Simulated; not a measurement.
## Ac (Fm-3m, 1 atom in the cell): heat capacity C_V against temperature, fitted and tested on a withheld row

System: Ac (Fm-3m, 1 atom in the cell), 1 Ac in the cell. Cell as run: a = 3.755, b = 3.755, c = 3.755 Å, angles 60.0, 60.0, 60.0°, 1 atoms. From the study “Ac (Fm-3m, 1 atom in the cell): phonons and vibrational spectra”.

Method: DFT PBEsol, scalar-relativistic, plane waves, norm-conserving pseudopotentials (PseudoDojo family; the program's own files past Rn). Settings shared by all rows: cutoff 1530 eV, 16×16×16 k-mesh, 4×4×4 q-mesh, Methfessel-Paxton occupations, smearing width 0.2 eV, PAW set nc. The volume was held at that of the database entry and not relaxed, so the modes belong to a cell under 3.79 GPa at this level. Spin-orbit coupling is left out, which can matter for the heavy elements here. These are harmonic frequencies at zero temperature: anharmonic shifts, linewidths and thermal expansion are left out.

Harmonic thermodynamic functions per atom, from the density of states. Interpolated from a 4×4×4 q mesh.

The table, with one value held back:

| temperature (K) | heat capacity C_V (J/mol-atom/K) |
| --- | --- |
| 0 | 0.00 |
| 50 | 20.12 |
| 100 | 23.59 |
| 200 | ? |
| 300 | 24.78 |
| 400 | 24.85 |

Q: What heat capacity C_V should the row at temperature = 200 K hold? Fit a suitable law to the other rows.

**Law.** At high temperature the harmonic heat capacity approaches 3R as C_V = 3R (1 − Θ²/20T²), a straight line in 1/T², with Θ the second-moment Debye temperature. Only rows above 0.85 × 3R are used. In symbols, C_V = c0 + c1 (10⁴/T²), with heat capacity C_V in J/mol-atom/K.

**Fit.** Least squares on 3 rows: the means are 0.391203 for 10⁴/T² and 24.4067 for the value; the sums about the means are Sxx = 0.557132 and Sxy = -0.747477. So c1 = Sxy/Sxx = -1.3417 and c0 = 24.4067 − c1 × 0.391203 = 24.9315.

```
temperature (K)   10⁴/T²  computed     fit  computed − fit
            100        1     23.59  23.590           0.000
            300  0.11111     24.78  24.782          -0.002
            400   0.0625     24.85  24.848           0.002
```

The intercept, 24.93, stands against 3R = 24.94 J/(mol K). From the slope, Θ = √(−20 × 10⁴ c1 / c0) = 104 K. The 1/T⁴ term that the line leaves out flattens the slope, so this Θ is somewhat low.

**Prediction.** At temperature = 200 K, 10⁴/T² = 0.25, so the law predicts 24.596 J/mol-atom/K. The computed value is 24.59 J/mol-atom/K, within one unit of its last digit of the prediction. The row lies between fitted rows, so this is an interpolation.

Run time: 21 s on 1 × NVIDIA GB200 with 16 threads of Arm Neoverse V2, shared host (DFPT phonons, PBEsol, Ac, 1 atom, k-mesh 16×16×16, cutoff 1530 eV, q-mesh 4×4×4).

[Logs are printed without paths, hosts, clocks, repeated set-up lines and the standing remarks that a program may print on its own settings, such as how far it seeks lower states.]

[Hosts, paths, dates, database ids (printed as entryN), source tags and the programs' standing remarks are cut or masked in the printed files.]
